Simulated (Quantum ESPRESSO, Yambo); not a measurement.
An input for Yambo 5.3.0 (KF (Carobbiite)):

```
HF_and_locXC
gw0
dyson
ppa
em1d
rim_cut
RandQpts= 1000000
RandGvec= 1 RL
EXXRLvcs= 72 Ry
VXCRLvcs= 288 Ry
Chimod= "HARTREE"
% BndsRnXp
 1 | 167 |
%
NGsBlkXp= 15.5 Ry
% LongDrXp
 1 | 1 | 1 |
%
% GbndRnge
 1 | 167 |
%
DysSolver= "n"
ExtendOut
PPAPntXp= 27.21138 eV
% QPkrange
 1 | 8 | 3 | 12 |
%
GfnQPdb= "E < ./gw4_fix/ndb.QP"
```

```sh
OMP_NUM_THREADS=1 mpirun -n 8 yambo -F gw5.in -J gw5,gw1_W -C gw5 > gw5.log
```

The stored states that it reads are on a 4×4×4 mesh. It takes space group Fm-3m (No. 225, cubic). The conventional cell has a = 5.344 Å, b = 5.344 Å, c = 5.344 Å, α = 90.00°, β = 90.00°, γ = 90.00°. Nearest to K lie 6 F at 2.67 Å. Nearest to F lie 6 K at 2.67 Å. Farther neighbours and most contacts between anions are not listed.

**Question.** How long will it take on 8 MPI ranks of Arm Neoverse V1, shared host, and how much memory?

It took 6.5 min; on shared hardware allow 3.2 min to 13 min. Peak host memory was 2.8 GiB.

The screening grows as filled bands × empty bands × pairs of k points, times the square of the screening basis for the matrix.

[Paths, hosts, dates, memory and timing lines, banners, echoed tables and standing remarks are left out of the program output.]

[Logs are printed without paths, hosts, clocks, repeated set-up lines and the standing remarks that a program may print on its own settings, such as how far it seeks lower states.]

[Runs of the session that timed out or met a known fault of the program may be left out.]

[Hosts, paths, dates, database ids (printed as entryN), source tags and the programs' standing remarks are cut or masked in the printed files.]

[This study's Quantum ESPRESSO runs used version 7.5.]
